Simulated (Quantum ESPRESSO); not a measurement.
# Tuning a hybrid functional on SiC (Moissanite 3C), part 2 of 3

Aim: the gap of SiC (Moissanite 3C) for a series of mixing parameters, and the slope.

Quantum ESPRESSO 7.5; DFT PBE, scalar-relativistic, plane waves, PseudoDojo norm-conserving pseudopotentials, table sr-pbe-0.4.1-standard (the session's first sound run).

So far, gap on the ground-state mesh (eV): step 2 (ground state) 1.36.

## Step 3: Hybrid run, α = 0.01

A share α of the semilocal exchange (in the screened form, of its short-range part) is replaced by exact exchange; cell, mesh and files are the same in all hybrid runs, which are listed by α.

This step: DFT HSE-type hybrid, scalar-relativistic, plane waves, PseudoDojo norm-conserving pseudopotentials, table sr-pbe-0.4.1-standard (Quantum ESPRESSO 7.5).

Input file scf.in:

```
&CONTROL
  calculation = 'scf'
  prefix      = 'x'
  outdir      = './tmp'
  pseudo_dir  = './pseudo'
  tprnfor     = .false.
  tstress     = .false.
/
&SYSTEM
  ibrav        = 0
  nat          = 2
  ntyp         = 2
  ecutwfc      = 82.0
  input_dft    = 'hse'
  occupations  = 'fixed'
  nbnd         = 6
  nqx1         = 3
  nqx2         = 3
  nqx3         = 3
  ecutfock     = 123
  exx_fraction = 0.01
/
&ELECTRONS
  conv_thr         = 1.0d-08
  mixing_beta      = 0.7
  electron_maxstep = 100
/
ATOMIC_SPECIES
 Si     28.0850  Si.upf
 C      12.0110  C.upf
CELL_PARAMETERS angstrom
     0.000000000    2.179000000    2.179000000
     2.179000000    0.000000000    2.179000000
     2.179000000    2.179000000    0.000000000
ATOMIC_POSITIONS crystal
 Si     0.000000000   0.000000000   0.000000000
 C      0.750000000   0.750000000   0.750000000
K_POINTS automatic
 6 6 6 0 0 0
```

Started as:

```console
OMP_NUM_THREADS=1 mpirun -n 8 pw.x -nk 8 -in scf.in > scf.out
```

Output:

```text
[banner, memory and clock lines left out]
Program PWSCF v.7.5

     IMPORTANT: XC functional enforced from input :
     Exchange-correlation= HSE
                           (   1   4  12   4   0   0   0)
     EXX-fraction              =        0.25
     Any further DFT definition will be discarded
     Please, verify this is what you really want

     EXX fraction changed:   0.01
     Message from routine setup :
     BEWARE: nonlinear core correction is not consistent with hybrid XC
     Message from routine setup:
     using ibrav=0 with symmetry is DISCOURAGED, use correct ibrav instead

     EXX: q-point mesh:     3    3    3
     EXX: setup a grid of 189 q-points centered on each k-point
     (set verbosity='high' to see the list)

     G-vector sticks info

     bravais-lattice index     =            0
     lattice parameter (alat)  =       5.8233  a.u.
     unit-cell volume          =     139.6363 (a.u.)^3
     number of atoms/cell      =            2
     number of atomic types    =            2
     number of electrons       =         8.00
     number of Kohn-Sham states=            6
     kinetic-energy cutoff     =      82.0000  Ry
     charge density cutoff     =     328.0000  Ry
     cutoff for Fock operator  =     123.0000  Ry
     scf convergence threshold =      1.0E-08
     mixing beta               =       0.7000
     number of iterations used =            8  plain     mixing
     Exchange-correlation= HSE
                           (   1   4  12   4   0   0   0)
     EXX-fraction              =        0.01

     celldm(1)=   5.823326  celldm(2)=   0.000000  celldm(3)=   0.000000
     celldm(4)=   0.000000  celldm(5)=   0.000000  celldm(6)=   0.000000

     crystal axes: (cart. coord. in units of alat)
               a(1) = (   0.000000   0.707107   0.707107 )
               a(2) = (   0.707107   0.000000   0.707107 )
               a(3) = (   0.707107   0.707107   0.000000 )

     reciprocal axes: (cart. coord. in units 2 pi/alat)
               b(1) = ( -0.707107  0.707107  0.707107 )
               b(2) = (  0.707107 -0.707107  0.707107 )
               b(3) = (  0.707107  0.707107 -0.707107 )

     PseudoPot. # 1 for Si read from file:
     ./pseudo/Si.upf
     Pseudo is Norm-conserving + core correction, Zval =  4.0
     Using radial grid of 1510 points,  6 beta functions with:
                l(1) =   0
                l(2) =   0
                l(3) =   1
                l(4) =   1
                l(5) =   2
                l(6) =   2

     PseudoPot. # 2 for C  read from file:
     ./pseudo/C.upf
     Pseudo is Norm-conserving + core correction, Zval =  4.0
     Using radial grid of 1248 points,  4 beta functions with:
                l(1) =   0
                l(2) =   0
                l(3) =   1
                l(4) =   1

     atomic species   valence    mass     pseudopotential
     Si                4.00    28.08500     Si( 1.00)
     C                 4.00    12.01100     C ( 1.00)

     24 Sym. Ops. (no inversion) found

   Cartesian axes

     site n.     atom                  positions (alat units)
         1        Si     tau(   1) = (   0.0000000   0.0000000   0.0000000  )
         2        C      tau(   2) = (   1.0606602   1.0606602   1.0606602  )

     number of k points=    16
                       cart. coord. in units 2pi/alat
        k(    1) = (   0.0000000   0.0000000   0.0000000), wk =   0.0092593
        k(    2) = (   0.1178511   0.1178511  -0.1178511), wk =   0.0740741
        k(    3) = (   0.2357023   0.2357023  -0.2357023), wk =   0.0740741
        k(    4) = (  -0.3535534  -0.3535534   0.3535534), wk =   0.0370370
        k(    5) = (   0.2357023   0.0000000  -0.0000000), wk =   0.0555556
        k(    6) = (   0.3535534   0.1178511  -0.1178511), wk =   0.2222222
        k(    7) = (  -0.2357023  -0.4714045   0.4714045), wk =   0.2222222
        k(    8) = (  -0.1178511  -0.3535534   0.3535534), wk =   0.2222222
        k(    9) = (   0.0000000  -0.2357023   0.2357023), wk =   0.1111111
        k(   10) = (   0.4714045   0.0000000  -0.0000000), wk =   0.0555556
        k(   11) = (  -0.1178511  -0.5892557   0.5892557), wk =   0.2222222
        k(   12) = (  -0.0000000  -0.4714045   0.4714045), wk =   0.1111111
        k(   13) = (  -0.7071068   0.0000000   0.0000000), wk =   0.0277778
        k(   14) = (  -0.2357023  -0.4714045   0.7071068), wk =   0.2222222
        k(   15) = (  -0.1178511  -0.3535534   0.5892557), wk =   0.2222222
        k(   16) = (  -0.7071068   0.2357023   0.0000000), wk =   0.1111111

     Dense  grid:    14067 G-vectors     FFT dimensions: (  36,  36,  36)

     EXX: ACE will be initialized later

     Initial potential from superposition of free atoms

     starting charge       7.9993, renormalised to       8.0000
     Starting wfcs are    8 randomized atomic wfcs

     per-process dynamical memory:    14.3 Mb

     Self-consistent Calculation

     iteration #  1     ecut=    82.00 Ry     beta= 0.70
     Davidson diagonalization with overlap
     ethr =  1.00E-02,  avg # of iterations =  3.6

     total energy              =     -20.38364770 Ry
     estimated scf accuracy    <       0.43376469 Ry

     iteration #  2     ecut=    82.00 Ry     beta= 0.70
     Davidson diagonalization with overlap
     ethr =  5.42E-03,  avg # of iterations =  2.0

     total energy              =     -20.51792408 Ry
     estimated scf accuracy    <       0.14501621 Ry

     iteration #  3     ecut=    82.00 Ry     beta= 0.70
     Davidson diagonalization with overlap
     ethr =  1.81E-03,  avg # of iterations =  1.8

     total energy              =     -20.53688781 Ry
     estimated scf accuracy    <       0.00319131 Ry

     iteration #  4     ecut=    82.00 Ry     beta= 0.70
     Davidson diagonalization with overlap
     ethr =  3.99E-05,  avg # of iterations =  5.2

     total energy              =     -20.53881548 Ry
     estimated scf accuracy    <       0.00292104 Ry

     iteration #  5     ecut=    82.00 Ry     beta= 0.70
     Davidson diagonalization with overlap
     ethr =  3.65E-05,  avg # of iterations =  1.9

     total energy              =     -20.53925831 Ry
     estimated scf accuracy    <       0.00002936 Ry

     iteration #  6     ecut=    82.00 Ry     beta= 0.70
     Davidson diagonalization with overlap
     ethr =  3.67E-07,  avg # of iterations =  5.1

     total energy              =     -20.53929436 Ry
     estimated scf accuracy    <       0.00003959 Ry

     iteration #  7     ecut=    82.00 Ry     beta= 0.70
     Davidson diagonalization with overlap
     ethr =  3.67E-07,  avg # of iterations =  2.0

[...]
k = 0.1179 0.1179-0.1179 (  1769 PWs)   bands (ev):

    -5.3706   7.1278   9.1715   9.1715  15.8399  17.3246

          k = 0.2357 0.2357-0.2357 (  1742 PWs)   bands (ev):

    -3.8442   3.3196   8.6562   8.6562  15.1826  17.1458

          k =-0.3536-0.3536 0.3536 (  1772 PWs)   bands (ev):

    -2.3422   0.9560   8.4470   8.4470  14.9299  16.7315

          k = 0.2357 0.0000-0.0000 (  1760 PWs)   bands (ev):

    -5.1905   7.7046   8.3920   8.3920  15.0431  16.8388

          k = 0.3536 0.1179-0.1179 (  1742 PWs)   bands (ev):

    -3.9831   4.7199   7.7010   7.7564  14.4140  17.0855

          k =-0.2357-0.4714 0.4714 (  1755 PWs)   bands (ev):

    -2.2003   1.7225   6.7242   7.7469  14.3401  17.3283

          k =-0.1179-0.3536 0.3536 (  1763 PWs)   bands (ev):

    -2.7740   2.5654   6.2959   8.3482  15.1927  17.2423

          k = 0.0000-0.2357 0.2357 (  1759 PWs)   bands (ev):

    -4.4956   5.5904   7.0641   9.1240  16.5298  17.0848

          k = 0.4714 0.0000-0.0000 (  1752 PWs)   bands (ev):

    -3.1354   4.4398   6.8890   6.8890  12.1390  14.7218

          k =-0.1179-0.5893 0.5893 (  1748 PWs)   bands (ev):

    -1.5801   2.6459   5.1532   6.7193  12.2316  15.7231

          k =-0.0000-0.4714 0.4714 (  1756 PWs)   bands (ev):

    -1.2765   2.4552   3.8624   7.3249  13.3286  18.6785

          k =-0.7071 0.0000 0.0000 (  1724 PWs)   bands (ev):

    -0.8906   1.6967   6.3091   6.3091  10.8587  13.8309

          k =-0.2357-0.4714 0.7071 (  1750 PWs)   bands (ev):

    -2.5607   3.5416   5.3959   7.0792  14.3992  17.2591

          k =-0.1179-0.3536 0.5893 (  1742 PWs)   bands (ev):

    -1.2595   2.1197   4.7831   6.3771  14.6260  17.3935

          k =-0.7071 0.2357 0.0000 (  1742 PWs)   bands (ev):

    -0.7214   2.2058   4.9893   5.1130  13.4962  16.6005

     highest occupied, lowest unoccupied level (ev):     9.5023   10.8587

!    total energy              =     -20.53930120 Ry
     estimated scf accuracy    <          6.3E-09 Ry

     convergence has been achieved in  10 iterations

     Using ACE for calculation of exact exchange

     EXX grid:     3215 G-vectors     FFT dimensions: (  24,  24,  24)
     ACE projected onto     6 (nbndproj) and applied to     6 (nbnd) bands

     EXX: now go back to refine exchange calculation

     per-process dynamical memory:   263.2 Mb

     Self-consistent Calculation

     iteration #  1     ecut=    82.00 Ry     beta= 0.70
     Davidson diagonalization with overlap
     ethr =  3.36E-10,  avg # of iterations =  7.2

     total energy              =     -20.52742582 Ry
     estimated scf accuracy    <       0.00000073 Ry

     iteration #  2     ecut=    82.00 Ry     beta= 0.70
     Davidson diagonalization with overlap
     ethr =  9.16E-09,  avg # of iterations =  1.0

     total energy              =     -20.52742584 Ry
     estimated scf accuracy    <       0.00000005 Ry

     iteration #  3     ecut=    82.00 Ry     beta= 0.70
     Davidson diagonalization with overlap
     ethr =  6.26E-10,  avg # of iterations =  1.0

     End of self-consistent calculation

          k = 0.0000 0.0000 0.0000 (  1807 PWs)   bands (ev):

[...]
k = 0.1179 0.1179-0.1179 (  1769 PWs)   bands (ev):

[...]
k = 0.2357 0.2357-0.2357 (  1742 PWs)   bands (ev):

[...]
k =-0.3536-0.3536 0.3536 (  1772 PWs)   bands (ev):

[...]
k = 0.2357 0.0000-0.0000 (  1760 PWs)   bands (ev):

[...]
k = 0.3536 0.1179-0.1179 (  1742 PWs)   bands (ev):

[...]
k =-0.2357-0.4714 0.4714 (  1755 PWs)   bands (ev):

[...]
k =-0.1179-0.3536 0.3536 (  1763 PWs)   bands (ev):

[...]
k = 0.0000-0.2357 0.2357 (  1759 PWs)   bands (ev):

[...]
k = 0.4714 0.0000-0.0000 (  1752 PWs)   bands (ev):

[...]
k =-0.1179-0.5893 0.5893 (  1748 PWs)   bands (ev):

[...]
k =-0.0000-0.4714 0.4714 (  1756 PWs)   bands (ev):

[...]
k =-0.7071 0.0000 0.0000 (  1724 PWs)   bands (ev):

[...]
k =-0.2357-0.4714 0.7071 (  1750 PWs)   bands (ev):

[...]
k =-0.1179-0.3536 0.5893 (  1742 PWs)   bands (ev):

[...]
k =-0.7071 0.2357 0.0000 (  1742 PWs)   bands (ev):

[...]
highest occupied, lowest unoccupied level (ev):     9.4781   10.8698

!    total energy              =     -20.52742584 Ry
     estimated scf accuracy    <          1.3E-09 Ry

     convergence has been achieved in   3 iterations

     Using ACE for calculation of exact exchange
     ACE projected onto     6 (nbndproj) and applied to     6 (nbnd) bands

     total energy              =     -20.52742586 Ry
     Harris-Foulkes estimate   =     -20.52742586 Ry
     est. exchange err (dexx)  =       0.00000002 Ry
     - averaged Fock potential =       0.09038915 Ry
     + Fock energy (ACE)       =      -0.04519763 Ry

     EXX: now go back to refine exchange calculation

     per-process dynamical memory:   264.4 Mb

     Self-consistent Calculation

     iteration #  1     ecut=    82.00 Ry     beta= 0.70
     Davidson diagonalization with overlap
     ethr =  6.26E-10,  avg # of iterations =  1.2

     Threshold (ethr) on eigenvalues was too large:
     Diagonalizing with lowered threshold

     Davidson diagonalization with overlap
     ethr =  1.30E-11,  avg # of iterations =  2.5

     End of self-consistent calculation

          k = 0.0000 0.0000 0.0000 (  1807 PWs)   bands (ev):

[...]
k = 0.1179 0.1179-0.1179 (  1769 PWs)   bands (ev):

[...]
k = 0.2357 0.2357-0.2357 (  1742 PWs)   bands (ev):

[...]
k =-0.3536-0.3536 0.3536 (  1772 PWs)   bands (ev):

[...]
k = 0.2357 0.0000-0.0000 (  1760 PWs)   bands (ev):

[...]
k = 0.3536 0.1179-0.1179 (  1742 PWs)   bands (ev):

[...]
k =-0.2357-0.4714 0.4714 (  1755 PWs)   bands (ev):

[...]
k =-0.1179-0.3536 0.3536 (  1763 PWs)   bands (ev):

[...]
k = 0.0000-0.2357 0.2357 (  1759 PWs)   bands (ev):

    -4.5783   5.5535   7.0370   9.1009  16.5594  17.1155

          k = 0.4714 0.0000-0.0000 (  1752 PWs)   bands (ev):

    -3.2135   4.3960   6.8543   6.8543  12.1561  14.7450

          k =-0.1179-0.5893 0.5893 (  1748 PWs)   bands (ev):

    -1.6542   2.5952   5.1162   6.6833  12.2469  15.7469

          k =-0.0000-0.4714 0.4714 (  1756 PWs)   bands (ev):

    -1.3506   2.4063   3.8198   7.2924  13.3483  18.7139

          k =-0.7071 0.0000 0.0000 (  1724 PWs)   bands (ev):

    -0.9640   1.6433   6.2706   6.2706  10.8698  13.8515

          k =-0.2357-0.4714 0.7071 (  1750 PWs)   bands (ev):

    -2.6374   3.4944   5.3598   7.0511  14.4196  17.2869

          k =-0.1179-0.3536 0.5893 (  1742 PWs)   bands (ev):

    -1.3333   2.0688   4.7440   6.3462  14.6465  17.4221

          k =-0.7071 0.2357 0.0000 (  1742 PWs)   bands (ev):

    -0.7942   2.1554   4.9504   5.0770  13.5122  16.6264

     highest occupied, lowest unoccupied level (ev):     9.4779   10.8698

!    total energy              =     -20.52742586 Ry
     estimated scf accuracy    <          1.4E-09 Ry

     convergence has been achieved in   1 iterations

     Using ACE for calculation of exact exchange
     ACE projected onto     6 (nbndproj) and applied to     6 (nbnd) bands
     BEWARE: negative dexx:  -0.598E-10

!!   total energy              =     -20.52742586 Ry
     Harris-Foulkes estimate   =     -20.52742586 Ry
     est. exchange err (dexx)  =          6.0E-11 Ry
     - averaged Fock potential =       0.09039560 Ry
     + Fock energy (ACE)       =      -0.04519797 Ry

     EXX self-consistency reached

     XML data file, charge density, pseudopotentials, collected wavefunctions
```

Wall time 5.7 s (8 MPI ranks of AMD EPYC 7B13 (Zen 3), shared host); peak memory 0.3 GiB; 43 s of CPU time.

This step gave:

* free energy: -279.2899 eV
* energy per atom: -139.6449 eV
* gap on the mesh of this run: 1.392 eV

At α = 0.01 the gap is 1.392 eV.

## Step 4: Hybrid run, α = 0.05

Against step 3, at the same geometry, the exact exchange changes.

scf.in: that of step 3 with these lines changed.

```diff
@@ -20,3 +20,3 @@
   ecutfock     = 123
-  exx_fraction = 0.01
+  exx_fraction = 0.05
 /
```

Output:

```text
[banner, memory and clock lines left out]
Program PWSCF v.7.5

     IMPORTANT: XC functional enforced from input :
     Exchange-correlation= HSE
                           (   1   4  12   4   0   0   0)
     EXX-fraction              =        0.25
     Any further DFT definition will be discarded
     Please, verify this is what you really want

     EXX fraction changed:   0.05
     Message from routine setup :
     BEWARE: nonlinear core correction is not consistent with hybrid XC
[...]
convergence has been achieved in   1 iterations

     Using ACE for calculation of exact exchange
     ACE projected onto     6 (nbndproj) and applied to     6 (nbnd) bands
     BEWARE: negative dexx:  -0.102E-08

!!   total energy              =     -20.48001841 Ry
     Harris-Foulkes estimate   =     -20.48001842 Ry
     est. exchange err (dexx)  =          1.0E-09 Ry
     - averaged Fock potential =       0.45220956 Ry
     + Fock energy (ACE)       =      -0.22610737 Ry

     EXX self-consistency reached

     XML data file, charge density, pseudopotentials, collected wavefunctions
```

It took 6 s on 8 MPI ranks; peak memory 0.3 GiB; 46 s of CPU time.

At α = 0.05 the gap is 1.534 eV, +142 meV from α = 0.01.

## Step 5: Hybrid run, α = 0.1

The geometry of step 4 again, with the exact exchange changed.

scf.in: that of step 4 with these lines changed.

```diff
@@ -20,3 +20,3 @@
   ecutfock     = 123
-  exx_fraction = 0.05
+  exx_fraction = 0.1
 /
```

Output:

```text
[banner, memory and clock lines left out]
Program PWSCF v.7.5

     IMPORTANT: XC functional enforced from input :
     Exchange-correlation= HSE
                           (   1   4  12   4   0   0   0)
     EXX-fraction              =        0.25
     Any further DFT definition will be discarded
     Please, verify this is what you really want

     EXX fraction changed:   0.10
     Message from routine setup :
     BEWARE: nonlinear core correction is not consistent with hybrid XC
[...]
convergence has been achieved in   1 iterations

     Using ACE for calculation of exact exchange
     ACE projected onto     6 (nbndproj) and applied to     6 (nbnd) bands
     BEWARE: negative dexx:  -0.208E-08

!!   total energy              =     -20.42096740 Ry
     Harris-Foulkes estimate   =     -20.42096740 Ry
     est. exchange err (dexx)  =          2.1E-09 Ry
     - averaged Fock potential =       0.90500565 Ry
     + Fock energy (ACE)       =      -0.45250638 Ry

     EXX self-consistency reached

     XML data file, charge density, pseudopotentials, collected wavefunctions
```

The job ended after 7.2 s (8 MPI ranks; peak memory 0.3 GiB; 55 s of CPU time).

At α = 0.1 the gap is 1.713 eV, +179 meV from α = 0.05.

## Step 6: Hybrid run, α = 0.15

Against step 5, at the same geometry, the exact exchange changes.

scf.in: that of step 5 with these lines changed.

```diff
@@ -20,3 +20,3 @@
   ecutfock     = 123
-  exx_fraction = 0.1
+  exx_fraction = 0.15
 /
```

Output:

```text
[banner, memory and clock lines left out]
Program PWSCF v.7.5

     IMPORTANT: XC functional enforced from input :
     Exchange-correlation= HSE
                           (   1   4  12   4   0   0   0)
     EXX-fraction              =        0.25
     Any further DFT definition will be discarded
     Please, verify this is what you really want

     EXX fraction changed:   0.15
     Message from routine setup :
     BEWARE: nonlinear core correction is not consistent with hybrid XC
[...]
convergence has been achieved in   1 iterations

     Using ACE for calculation of exact exchange
     ACE projected onto     6 (nbndproj) and applied to     6 (nbnd) bands
     BEWARE: negative dexx:  -0.788E-08

!!   total energy              =     -20.36214331 Ry
     Harris-Foulkes estimate   =     -20.36214331 Ry
     est. exchange err (dexx)  =          7.9E-09 Ry
     - averaged Fock potential =       1.35835713 Ry
     + Fock energy (ACE)       =      -0.67918322 Ry

     EXX self-consistency reached

     XML data file, charge density, pseudopotentials, collected wavefunctions
```

Run time: 7.4 s. Hardware: 8 MPI ranks; peak memory 0.3 GiB; 58 s of CPU time.

At α = 0.15 the gap is 1.895 eV, +182 meV from α = 0.1.

## Step 7: Hybrid run, α = 0.2

The geometry of step 6 again, with the exact exchange changed.

scf.in: that of step 6 with these lines changed.

```diff
@@ -20,3 +20,3 @@
   ecutfock     = 123
-  exx_fraction = 0.15
+  exx_fraction = 0.2
 /
```

Output:

```text
[banner, memory and clock lines left out]
Program PWSCF v.7.5

     IMPORTANT: XC functional enforced from input :
     Exchange-correlation= HSE
                           (   1   4  12   4   0   0   0)
     EXX-fraction              =        0.25
     Any further DFT definition will be discarded
     Please, verify this is what you really want

     EXX fraction changed:   0.20
     Message from routine setup :
     BEWARE: nonlinear core correction is not consistent with hybrid XC
[...]
convergence has been achieved in   1 iterations

     Using ACE for calculation of exact exchange
     ACE projected onto     6 (nbndproj) and applied to     6 (nbnd) bands
     BEWARE: negative dexx:  -0.687E-08

!!   total energy              =     -20.30354145 Ry
     Harris-Foulkes estimate   =     -20.30354145 Ry
     est. exchange err (dexx)  =          6.9E-09 Ry
     - averaged Fock potential =       1.81227017 Ry
     + Fock energy (ACE)       =      -0.90613335 Ry

     EXX self-consistency reached

     XML data file, charge density, pseudopotentials, collected wavefunctions
```

The job ended after 8.8 s (8 MPI ranks; peak memory 0.3 GiB; 68 s of CPU time).

At α = 0.2 the gap is 2.080 eV, +184 meV from α = 0.15.

(Part 2 of 3 ends here.)

[Launcher and loader lines and one remark on files are left out of these logs.]

[Logs are printed without paths, hosts, clocks, repeated set-up lines and the standing remarks that a program may print on its own settings, such as how far it seeks lower states.]

[Hosts, paths, dates, database ids (printed as entryN), source tags and the programs' standing remarks are cut or masked in the printed files.]
